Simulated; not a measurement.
# Effective band structure of K3MoF6

How much of the parent's band structure survives the superstructure in K3MoF6?

Program: an electronic-structure code. Level of theory: DFT, r2SCAN, plane-wave PAW, default files, scalar-relativistic. Results are calculated unless marked as measured.

### 1. The starting structure

It takes space group Fm-3m (No. 225, cubic). Conventional cell: a = 8.993 Å, b = 8.993 Å, c = 8.993 Å, α = 90.00°, β = 90.00°, γ = 90.00°. Mo has 6 F at 2.05 Å nearest. K has 12 F at 3.19 Å nearest. K has 6 F at 2.45 Å nearest. Nearest to F lie 1 Mo at 2.05 Å and 5 K at 2.45 to 3.19 Å. Farther neighbours and most contacts between anions are not listed.

### 2. Unfolding onto the small cell

The supercell folds the bands of 2 small cells together. Projecting each state on the small cell's wave vectors undoes that and gives the initial-state part of what angle-resolved photoemission maps, without matrix elements.

Contents of input.yaml:

```yaml
crystal:
  lattice:
    - [0.0, 4.4964783124, 4.4964783124]
    - [4.4964783124, 0.0, 4.4964783124]
    - [4.4964783124, 4.4964783124, 0.0]
  atoms:
    - { symbol: Mo, position: [0.0, 0.0, 0.0], spin: 0.6 }
    - { symbol: K, position: [0.25, 0.25, 0.25] }
    - { symbol: K, position: [0.75, 0.75, 0.75] }
    - { symbol: K, position: [0.5, 0.5, 0.5] }
    - { symbol: F, position: [0.22747978, 0.77252022, 0.77252022] }
    - { symbol: F, position: [0.22747978, 0.77252022, 0.22747978] }
    - { symbol: F, position: [0.77252022, 0.22747978, 0.22747978] }
    - { symbol: F, position: [0.77252022, 0.77252022, 0.22747978] }
    - { symbol: F, position: [0.22747978, 0.22747978, 0.77252022] }
    - { symbol: F, position: [0.77252022, 0.22747978, 0.77252022] }
magnetization:
  spin_polarized: true
kpoints:
  mp_grid: { grid: [6, 6, 6] }
  band_path:
    path:
      - [[0.0, 0.0, 0.0], [0.5, 0.0, 0.5], [0.625, 0.25, 0.625]]
      - [[0.375, 0.375, 0.75], [0.0, 0.0, 0.0], [0.5, 0.5, 0.5], [0.5, 0.25, 0.75], [0.5, 0.0, 0.5]]
    npoints: 8
scf:
  occupations: { method: fermi_dirac, width: 0.02 }
  n_extra_bands: 11
hamiltonian:
  xc: r2scan
  pseudopotentials: { kind: paw }
output:
  forces: true
  stress: true
  dos:
    projected: true
    de: 0.05
    e_range: [-30, 12]
    nscf_kmesh: { grid: [8, 8, 8] }
  fatbands: true
  eigenstates:
    kpoints:
      - [0.0, 0.0, 0.0]
      - [0.0625, 0.0, 0.0625]
      - [0.125, 0.0, 0.125]
      - [0.1875, 0.0, 0.1875]
      - [0.25, 0.0, 0.25]
      - [0.3125, 0.0, 0.3125]
      # [... 45 more points ...]
      - [-0.375, -0.375, 0.0]
      - [-0.4375, -0.4375, 0.0]
    e_range: [-9.0, 7.0]
    unfold: { supercell_matrix: [[0, 1, 1], [1, 0, 1], [1, 1, 0]] }
  write_density: true
  write_potential: true
  elf: true
  volumetric_format: npy
```

Launch:

```bash
> dft run input.yaml --threads 4 --pin off --max-ram 10240MiB --backend cpu --events-out ev --progress --plain --runs-dir out
```

Numbers of over 12 decimals in the logs are rounded to 6 here.

Output:

```text
scf.n_extra_bands = 11 over 42 filled bands (N_el = 83.0): the run solves 53 bands
Engine: dft, x86_64-unknown-linux-gnu
Pseudopotentials: kind: paw
Pseudopotential: Mo, paw, valence charge 14, recommended cutoff 500 eV (meta_gga), Mo.paw
Pseudopotential: K, paw, valence charge 9, recommended cutoff 500 eV (meta_gga), K.paw
Pseudopotential: F, paw, valence charge 7, recommended cutoff 500 eV (meta_gga), F.paw
Functional definition: r2SCAN
  parameter k0 = 0.174
  parameter k1 = 0.065
  parameter a1 = 4.9479
  exchange = r2scan_x(k0 = k0, k1 = k1, a1 = a1)
  correlation = r2scan_c
Crystal: 10 atoms, lattice volume = 181.822 Å³
Basis set: ecut = 500 eV, 4645 PW (Γ), exchange–correlation on 192×192×192 points (64 copies of the dense FFT grid, shifted against one another)
Bands: 53, of which v1, the nominal top of the filled ones, is band 42 counted from 1 (41 counted from 0)
Symmetry: 48 space group operations
Space group: Fm-3m (ITA 225), of the structure as read, at distance tolerance 5.7e-5 Å
Magnetic group: BNS 225.116 (UNI 1618), of the structure as read, at distance tolerance 5.7e-5 Å
k-points: 16 of 216
Non-local potential: Mo, projectors of the file, l = 0: 3, l = 1: 2, l = 2: 2, l = 3: 1
Non-local potential: K, projectors of the file, l = 0: 3, l = 1: 2, l = 2: 2
Non-local potential: F, projectors of the file, l = 0: 2, l = 1: 2, l = 2: 1
PAW form: soft (Blöchl's): semilocal exchange-correlation on the pseudo side does not see the compensation charge
PAW frozen core: Mo, regenerated for the run's functional (the file was generated under x = pbe(κ = 0.804, μ = 0.219515), c = pbe(β = 0.066725))
PAW frozen core: K, regenerated for the run's functional (the file was generated under x = pbe(κ = 0.804, μ = 0.219515), c = pbe(β = 0.066725))
PAW frozen core: F, regenerated for the run's functional (the file was generated under x = pbe(κ = 0.804, μ = 0.219515), c = pbe(β = 0.066725))
PAW one-centre angular grid: Mo, 590 points (default); XC on 160 Gauss nodes
PAW one-centre angular grid: K, 302 points (default); XC on 160 Gauss nodes
PAW one-centre angular grid: F, 302 points (default); XC on 160 Gauss nodes
Initial density: superposition of atomic densities (chi_scale 0.1, normalization cell, long waves kept (reshape's long-wave potential 0.04 eV rms))
Starting moments: Σ|m| = 0.6 μB on 1 of 10 sites
Initial wavefunctions: pseudopotential atomic-orbital guess
Functional: x = r2scan, c = r2scan; τ floored in thin density (d = 2e-4 eV/Å³)
SCF iter   1: F=—  HF=-14470.022997 eV  |F-HF|=—  |Δ(HF+E_count)|=         —  Δρ=5.78e-2 (↑5.78e-2 ↓5.78e-2)  dr2=2.33e1  dr2_τ=1.40e-1  dr2_m=9.91e-2  M=1.085 μB ∫|m|=1.101 μB  β_m=0.37  ethr=3.10e-3  ⟨swp⟩=9.0  Hψ=7752  notcnv=0  defer=12
Mixer restart at iter 1: flushing history
preconditioner: auto → Kerker (q_TF=auto, 2.394 Å⁻¹)  [metal: Δε(μ)=0.010 eV  Ē_g=7.627 eV  σ=0.020 eV  W_gap=0.12  n_scr=50 (ndim 8)  ℏωp=17.2 eV  f_vac=0.011  D(μ)=18.22/eV (n_scr^D=258)]
spin=Collinear: Kerker preconditioning applied to the charge; magnetization (m = ρ↑ − ρ↓) channel mixes plain (no charge-response kernel on spin).
SCF iter   2: F=—  HF=-14465.558277 eV  |F-HF|=—  |Δ(HF+E_count)|=    4.46e0  Δρ=3.17e-2 (↑3.17e-2 ↓3.12e-2)  dr2=8.38e0  dr2_τ=1.04e-1  dr2_m=4.08e-1  M=1.940 μB ∫|m|=1.945 μB  β_m=0.30  ethr=3.10e-3  ⟨swp⟩=3.8  Hψ=3591  notcnv=0  defer=91  κ⁻¹=1.0e0(r=1)
SCF iter   3: F=—  HF=-14464.204027 eV  |F-HF|=—  |Δ(HF+E_count)|=    1.35e0  Δρ=2.54e-2 (↑2.54e-2 ↓2.36e-2)  dr2=3.16e0  dr2_τ=2.01e-2  dr2_m=6.77e-1  M=2.926 μB ∫|m|=2.935 μB  β_m=0.45  ethr=3.10e-3  ⟨swp⟩=4.1  Hψ=3560  notcnv=0  defer=125  κ⁻¹=4.0e-2(r=2)
SCF iter   4: F=—  HF=-14464.950830 eV  |F-HF|=—  |Δ(HF+E_count)|=   7.47e-1  Δρ=9.36e-3 (↑8.29e-3 ↓9.36e-3)  dr2=1.09e0  dr2_τ=2.11e-2  dr2_m=1.58e-2  M=3.000 μB ∫|m|=3.042 μB  β_m=1.00  ethr=3.10e-3  ⟨swp⟩=4.5  Hψ=3550  notcnv=0  defer=143  κ⁻¹=2.5e-2(r=3)
SCF iter   5: F=—  HF=-14464.841526 eV  |F-HF|=—  |Δ(HF+E_count)|=   1.09e-1  Δρ=6.16e-3 (↑6.16e-3 ↓5.94e-3)  dr2=4.53e-1  dr2_τ=4.61e-3  dr2_m=2.42e-3  M=3.000 μB ∫|m|=3.078 μB  β_m=1.00  ethr=1.31e-3  ⟨swp⟩=4.8  Hψ=3571  notcnv=0  defer=162  κ⁻¹=1.1e-2(r=4)
SCF iter   6: F=—  HF=-14464.732992 eV  |F-HF|=—  |Δ(HF+E_count)|=   1.09e-1  Δρ=4.44e-3 (↑4.44e-3 ↓4.35e-3)  dr2=1.54e-1  dr2_τ=2.17e-3  dr2_m=1.87e-4  M=3.000 μB ∫|m|=3.104 μB  β_m=1.00  ethr=5.46e-4  ⟨swp⟩=4.2  Hψ=3220  notcnv=0  defer=175  κ⁻¹=2.3e-3(r=5)
SCF iter   7: F=—  HF=-14464.812504 eV  |F-HF|=—  |Δ(HF+E_count)|=         —  Δρ=2.43e-3 (↑1.66e-3 ↓2.43e-3)  dr2=2.20e-2  dr2_τ=5.04e-4  dr2_m=2.25e-3  M=3.000 μB ∫|m|=3.087 μB  β_m=1.00  ethr=1.85e-4  ⟨swp⟩=4.1  Hψ=3286  notcnv=0  defer=180
Mixer restart at iter 7: flushing history
SCF iter   8: F=—  HF=-14464.821602 eV  |F-HF|=—  |Δ(HF+E_count)|=   9.10e-3  Δρ=1.45e-3 (↑1.30e-3 ↓1.45e-3)  dr2=1.49e-2  dr2_τ=2.65e-4  dr2_m=7.22e-5  M=3.000 μB ∫|m|=3.084 μB  β_m=1.00  ethr=2.65e-5  ⟨swp⟩=2.0  Hψ=2506  notcnv=0  defer=182  κ⁻¹=1.0e0(r=1)
SCF iter   9: F=—  HF=-14464.828061 eV  |F-HF|=—  |Δ(HF+E_count)|=   6.46e-3  Δρ=8.61e-4 (↑8.61e-4 ↓7.94e-4)  dr2=6.66e-3  dr2_τ=9.22e-5  dr2_m=3.70e-5  M=3.000 μB ∫|m|=3.083 μB  β_m=1.00  ethr=1.80e-5  ⟨swp⟩=2.6  Hψ=2508  notcnv=0  defer=182  κ⁻¹=1.6e-1(r=2)
SCF iter  10: F=—  HF=-14464.832226 eV  |F-HF|=—  |Δ(HF+E_count)|=   4.16e-3  Δρ=3.42e-4 (↑2.67e-4 ↓3.42e-4)  dr2=1.40e-3  dr2_τ=9.09e-6  dr2_m=1.30e-5  M=3.000 μB ∫|m|=3.084 μB  β_m=1.00  ethr=8.02e-6  ⟨swp⟩=2.2  Hψ=3094  notcnv=0  defer=182  κ⁻¹=1.8e-2(r=3)
SCF iter  11: F=—  HF=-14464.832085 eV  |F-HF|=—  |Δ(HF+E_count)|=   1.41e-4  Δρ=2.41e-4 (↑2.41e-4 ↓2.00e-4)  dr2=6.90e-4  dr2_τ=5.13e-6  dr2_m=5.17e-6  M=3.000 μB ∫|m|=3.085 μB  β_m=1.00  ethr=1.69e-6  ⟨swp⟩=1.5  Hψ=2240  notcnv=0  defer=182  κ⁻¹=4.0e-3(r=4)
SCF iter  12: F=—  HF=-14464.831979 eV  |F-HF|=—  |Δ(HF+E_count)|=   1.06e-4  Δρ=1.53e-4 (↑1.37e-4 ↓1.53e-4)  dr2=2.21e-4  dr2_τ=2.64e-6  dr2_m=8.86e-7  M=3.000 μB ∫|m|=3.084 μB  β_m=1.00  ethr=8.31e-7  ⟨swp⟩=2.2  Hψ=2718  notcnv=0  defer=183  κ⁻¹=1.4e-3(r=5)
SCF iter  13: F=—  HF=-14464.831989 eV  |F-HF|=—  |Δ(HF+E_count)|=   9.94e-6  Δρ=9.05e-5 (↑9.05e-5 ↓8.91e-5)  dr2=5.28e-5  dr2_τ=1.08e-6  dr2_m=5.30e-7  M=3.000 μB ∫|m|=3.084 μB  β_m=1.00  ethr=2.66e-7  ⟨swp⟩=2.0  Hψ=2833  notcnv=0  defer=184  κ⁻¹=6.5e-4(r=6)
SCF iter  14: F=—  HF=-14464.831966 eV  |F-HF|=—  |Δ(HF+E_count)|=   2.29e-5  Δρ=5.21e-5 (↑4.98e-5 ↓5.21e-5)  dr2=1.71e-5  dr2_τ=4.16e-7  dr2_m=2.21e-8  M=3.000 μB ∫|m|=3.084 μB  β_m=1.00  ethr=6.37e-8  ⟨swp⟩=2.5  Hψ=2501  notcnv=0  defer=185  κ⁻¹=2.2e-4(r=7)
SCF iter  15: F=—  HF=-14464.831970 eV  |F-HF|=—  |Δ(HF+E_count)|=   3.37e-6  Δρ=2.41e-5 (↑2.36e-5 ↓2.41e-5)  dr2=4.20e-6  dr2_τ=7.40e-8  dr2_m=7.37e-8  M=3.000 μB ∫|m|=3.084 μB  β_m=1.00  ethr=2.06e-8  ⟨swp⟩=2.8  Hψ=3238  notcnv=0  defer=185  κ⁻¹=7.2e-5(r=8)
SCF iter  16: F=—  HF=-14464.831974 eV  |F-HF|=—  |Δ(HF+E_count)|=   4.15e-6  Δρ=1.59e-5 (↑1.59e-5 ↓1.54e-5)  dr2=2.55e-6  dr2_τ=2.29e-8  dr2_m=1.13e-9  M=3.000 μB ∫|m|=3.084 μB  β_m=1.00  ethr=5.06e-9  ⟨swp⟩=2.0  Hψ=1728  notcnv=0  defer=185  κ⁻¹=2.2e-5(r=8)
SCF iter  17: F=—  HF=-14464.831973 eV  |F-HF|=—  |Δ(HF+E_count)|=   8.83e-7  Δρ=6.17e-6 (↑6.17e-6 ↓5.87e-6)  dr2=6.39e-7  dr2_τ=4.40e-9  dr2_m=8.01e-9  M=3.000 μB ∫|m|=3.084 μB  β_m=1.00  ethr=3.08e-9  ⟨swp⟩=2.0  Hψ=2564  notcnv=0  defer=185  κ⁻¹=1.1e-5(r=8)
SCF iter  18: F=—  HF=-14464.831973 eV  |F-HF|=—  |Δ(HF+E_count)|=   2.71e-8  Δρ=6.02e-6 (↑6.02e-6 ↓5.92e-6)  dr2=2.61e-7  dr2_τ=3.32e-9  dr2_m=1.92e-10  M=3.000 μB ∫|m|=3.084 μB  β_m=1.00  ethr=7.70e-10  ⟨swp⟩=2.0  Hψ=2211  notcnv=0  defer=185  κ⁻¹=2.7e-5(r=8)
SCF iter  19: F=—  HF=-14464.831973 eV  |F-HF|=—  |Δ(HF+E_count)|=   2.73e-8  Δρ=2.33e-6 (↑2.09e-6 ↓2.33e-6)  dr2=4.65e-8  dr2_τ=5.43e-10  dr2_m=4.50e-10  M=3.000 μB ∫|m|=3.084 μB  β_m=1.00  ethr=3.15e-10  ⟨swp⟩=2.0  Hψ=2955  notcnv=0  defer=185  κ⁻¹=1.5e-5(r=8)
SCF iter  20: F=-14464.831973 eV  HF=-14464.831973 eV  |F-HF|=5.11e-9  |Δ(HF+E_count)|=   5.79e-9  Δρ=1.68e-6 (↑1.68e-6 ↓1.64e-6)  dr2=1.36e-8  dr2_τ=2.63e-10  dr2_m=8.61e-11  M=3.000 μB ∫|m|=3.084 μB  ethr=5.60e-11  ⟨swp⟩=14.2  Hψ=12087  notcnv=0
SCF 1 converged in 20 iterations: F = -14464.831973 eV  dr2 = 1.36e-8
  greatest PAW one-centre occupation: 0.998 electrons in one spin orbital (limit 2), on the Mo atom at site 0 (counted from 0), in its partial waves of l = 1
this state was not tested for a lower state beside it, because the mixer in use, unlike msr1, does not test its closes by its own steps (another_mixer; see scf.mixing.algorithm and scf.lower_state_search)
NSCF: frozen V_eff on 50 k-points
NSCF: frozen V_eff on 29 k-points
[...]
SCF converged after 20 iterations
Magnetization: 3.0000 μB (43.0000 up, 40.0000 down)
Absolute magnetization: 3.0908 μB (∫|ρ↑−ρ↓|, with the PAW one-centre terms)
Spin contamination: 0.0063 ħ² per cell (⟨S²⟩ above its minimum at these occupations)
Per-site moments (μB) at R_I (Å): [(1.693899, 0.843858), (0.000187556, 1.314198), (0.000187556, 1.314198), (-0.000222105, 1.010940), (0.042683, 0.843858), (0.042683, 0.843858), (0.042683, 0.843858), (0.042683, 0.843858), (0.042683, 0.843858), (0.042683, 0.843858)]
Free energy (F): -14464.831973 eV
Harris-Foulkes:  -14464.831973 eV  (|F-HF|=5.11e-9)
Internal energy: -14464.831973 eV  (E = F + TS)
E sigma→0 (E₀):  -14464.831973 eV
Fermi energy:    6.622237 eV
--- Per-component energies (eV) ---
  E_band       = -845.530507
  E_kinetic    = 2452.913084
  E_local      = -7390.271098  (includes V_loc(G=0)·N_el)
  E_nonlocal   = 620.180798
  E_hartree    = 2760.510134
  E_xc         = -1057.575309
  E_vxc        = -1515.429255  (∫ρ·V_xc dr)
  E_paw        = -6799.712390  (= ΣΔE_a)
  E_vpaw       = -636.870421  (= ΣTr[D̂ρ^β])
  E_aug_tail   = 0.005890  (compensation charges beyond the density's cutoff)
  E_vtau       = 102.921129  (kinetic-family band-sum trace: ∫τ·v_τ [+ j·A + Jᵃ·Aᵃ] dr)
  E_ewald      = -5049.884974
  E_core_change = -0.998108  (= ΣΔE_core)
  E_smearing   = -0.000000  (= −TS)
  E_closure    = 0.000000  (closes the sum)
  Σ components = -14464.831973   (vs F -14464.831973, Δ=0.00e0)
--- Forces (eV/Å), atoms counted from 1 ---
  atom   1  Mo    -0.00000000    -0.00000000     0.00000000
  atom   2  K      0.00000000    -0.00000000    -0.00000000
  atom   3  K     -0.00000000     0.00000000     0.00000000
  atom   4  K      0.00000000    -0.00000000     0.00000000
  atom   5  F      0.05950794    -0.00000000    -0.00000000
  atom   6  F     -0.00000000    -0.05950794     0.00000000
  atom   7  F     -0.05950794     0.00000000     0.00000000
  atom   8  F      0.00000000    -0.00000000     0.05950794
  atom   9  F      0.00000000     0.00000000    -0.05950794
  atom  10  F      0.00000000     0.05950794     0.00000000
  max |Σ_I F_I| component: 1.39e-17 eV/Å
--- Stress (GPa, compression-positive) ---
       -0.038279       0.000000      -0.000000
        0.000000      -0.038279      -0.000000
        0.000000       0.000000      -0.038279
  P = ⅓ Tr σ = -0.0383 GPa (-0.383 kbar)
--- Band table (eV; the first three rows and the last of 32) ---
  k-point 0 ↑: bands = [... 38 lower, 0.6101, 0.6101, 5.2791, 5.2791, 5.2791, 7.7378, 9.4406, 9.4406, ... 7 higher]
  k-point 1 ↑: bands = [... 38 lower, 0.5797, 0.5902, 5.2971, 5.3012, 5.3012, 8.0004, 9.4913, 9.4913, ... 7 higher]
  k-point 2 ↑: bands = [... 38 lower, 0.5136, 0.5437, 5.3315, 5.3442, 5.3442, 8.7061, 9.5923, 9.5923, ... 7 higher]
  k-point 15 ↓: bands = [... 38 lower, 0.5604, 0.6956, 8.5614, 8.6153, 8.6360, 10.0372, 10.1540, 10.6136, ... 7 higher]
```

Elapsed: 88 s, on 4 threads of AMD EPYC 7R13 (Zen 3), shared host; peak memory 1.3 GiB; 5.4 min of CPU time.

This step gave:

* free energy: -14464.8320 eV
* Fermi energy: 6.622 eV
* magnetization: 3.000 μB
* absolute magnetization: 3.091 μB
* symmetry operations: 48
* pressure: -0.03828 GPa
* gap on the k-mesh: 2.322 eV
* zero of energy: valence-band maximum
* share of occupied states in no projected shell: 0.0045 of the occupied states in the window
* gap on the path: 2.322 eV
* least direct gap on the path: 2.459 eV
* valence top on path: 0 eV

A(k,E), total, spin up over k along the path and E. Zero: valence-band maximum.

Values in eV⁻¹, 12 rows by 16 columns, each cell a mean:
```
1.6 1.6 1.1 1.3 1.4 1.5 1.6 1.6 1.6 2.0 2.5 2.4 1.4 1.8 2.8 1.7
0.3 0.4 1.4 1.3 0.6 0.8 0.3 0.3 0.6 0.8 0.2 0.3 1.2 0.8 0.2 0.4
0.9 1.3 0.8 0.6 0.6 0.8 1.0 0.9 1.0 0.5 0.5 0.5 0.6 0.7 0.6 0.6
0.8 0.2 0.0 0.0 0.0 0.0 0.5 0.8 0.2 0.0 0.0 0.0 0.0 0.0 0.0 0.0
0.1 0.0 0.0 0.0 0.0 0.0 0.1 0.1 0.0 0.0 0.0 0.0 0.0 0.0 0.0 0.0
1.2 1.2 1.2 1.2 1.2 1.2 1.1 1.2 1.1 1.1 1.2 1.1 1.2 1.2 1.2 1.2
0.1 0.1 0.1 0.1 0.1 0.1 0.1 0.1 0.1 0.1 0.1 0.1 0.1 0.1 0.1 0.1
0.0 0.0 0.0 0.0 0.0 0.0 0.0 0.0 0.0 0.0 0.0 0.0 0.0 0.0 0.0 0.0
0.1 0.1 0.1 0.1 0.1 0.1 0.1 0.1 0.1 0.1 0.1 0.1 0.1 0.1 0.1 0.1
2.6 2.1 2.2 2.0 2.3 1.9 2.2 2.7 1.9 2.2 2.8 2.4 2.1 2.6 2.6 2.4
3.5 3.7 3.6 3.2 2.8 3.3 3.8 3.5 3.8 2.3 1.2 1.8 3.2 2.4 1.6 2.6
1.3 1.6 1.6 2.1 2.3 2.1 1.5 1.3 1.7 2.8 3.3 3.0 2.1 2.5 3.2 2.5
```
Columns: k along the path (Å⁻¹) from 0 to 5.28 (not evenly spaced); rows upwards: E (eV) from -7.49 to 6.49.

A(k,E), total, spin dn over k along the path and E. Zero: valence-band maximum.

Ten even steps from '_' (0.0 eV⁻¹) to '@' (6.3 eV⁻¹), each cell a mean:
```
..::::::::::--::..::----::....--==::++****++::::::++**##--..
::::..::......::--::....::::::..__..........::..........::--
----::::..----....::::::------::::::........::--::..........
______..--..________..__________..______________::..________
____....______________..______....__________________________
--====------::::::::::--++--====::::::::::::::::--::::::::::
::..______________________::..______________________________
____________________________________________________________
____________________________________________________________
____________________________________________________________
____________________________________________________________
____________________________________________________________
____________________________________________________________
____________________________________________________________
____________________________________________________________
____________________________________________________________
____________________________________________________________
====----------======------====--====++****++==----++**++++==
@@@@@@@@%%%%%%######%%@@@@@@@@@@##==--::::--++##%%==----++**
========++++++======++++======++******++++******++++++++++==
::::::--::::--======--::::::::::--==++++++++==--::==++++====
____________________________________________________________
```
Columns: k along the path (Å⁻¹) from 0 to 5.28 (not evenly spaced); rows upwards: E (eV) from -7.49 to 6.49.

(Continued in part 2 of 3.)

[Logs are printed without paths, hosts, clocks, repeated set-up lines and the standing remarks that a program may print on its own settings, such as how far it seeks lower states.]

[Hosts, paths, dates, database ids (printed as entryN), source tags and the programs' standing remarks are cut or masked in the printed files.]

[Maps of the electrostatic potential energy from the program leave out the sawtooth potential of an applied field or a dipole correction, so their vacuum need not be flat; work functions include it.]
